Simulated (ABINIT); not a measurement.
# BaS (Fm-3m): refractive index against wavelength

The refractive index of BaS (Fm-3m) below the direct gap (2.31 eV on the mesh) is read from one computed spectrum, n = √(Re ε).

It takes space group Fm-3m (No. 225, cubic). Conventional cell: a = 6.388 Å, b = 6.388 Å, c = 6.388 Å, α = 90.00°, β = 90.00°, γ = 90.00°. Around Ba on site a lie 6 S at 3.19 Å. S on site b is surrounded by 6 Ba at 3.19 Å.

Method: ABINIT 10.8.3, PBE, independent particles, k-mesh 9×9×9, Lorentzian half width 0.05 eV.

Launch of the response step: `optic optic.abi`. The run took 52 s, its band step included, on 4 threads of Arm Neoverse V1, with other jobs on the host.

```
wavelength (nm)  photon energy E (eV)       n
           3000                 0.413  2.3058
           2000                 0.620  2.3137
           1550                 0.800       ?
           1310                 0.946  2.3335
           1064                 1.165  2.3529
            850                 1.459  2.3892
```

In the single-oscillator model n² − 1 = E₀E_d/(E₀² − E²), so 1/(n² − 1) = E₀/E_d − E²/(E₀E_d) is linear in E².

Working, on the rows shown:

| x = E² (eV²) | y = 1/(n² − 1) |
| --- | --- |
| 0.170801 | 0.231658 |
| 0.384302 | 0.229716 |
| 0.895757 | 0.224961 |
| 1.35784 | 0.220452 |
| 2.12762 | 0.212392 |

Means: x̄ = 0.98727, ȳ = 0.22384. Σ(x − x̄)(y − ȳ) = -0.02434, Σ(x − x̄)² = 2.476. Slope = -0.02434 / 2.476 = -0.009829; intercept = ȳ − slope · x̄ = 0.23354. Turned back into n, the line misses the rows shown by at most 0.0011.

Predict the last column of the withheld row from the fit.

At x = 0.63984 the line gives y = 0.22725, that is 2.3239. The run gave 2.3234, so the interpolation is off by 0.00048, 0.6 % of the range in the table.

Refitted with all rows, the slope is -0.009842 and the intercept 0.23357. These give E₀ = √(intercept/−slope) = 4.87 eV and E_d = E₀/intercept = 20.9 eV; E₀ is 2.1 times the direct gap. The electronic limit at long wavelengths, without lattice vibrations, is n = √(1 + 1/intercept) = 2.298. Excitons are left out and so are local fields; PBE gaps are as a rule too small. The values come from a sum over the points of one k-mesh and carry its error, which grows as the direct gap shrinks. Spin-orbit coupling is left out.

[Logs are printed without paths, hosts, clocks, repeated set-up lines and the standing remarks that a program may print on its own settings, such as how far it seeks lower states.]
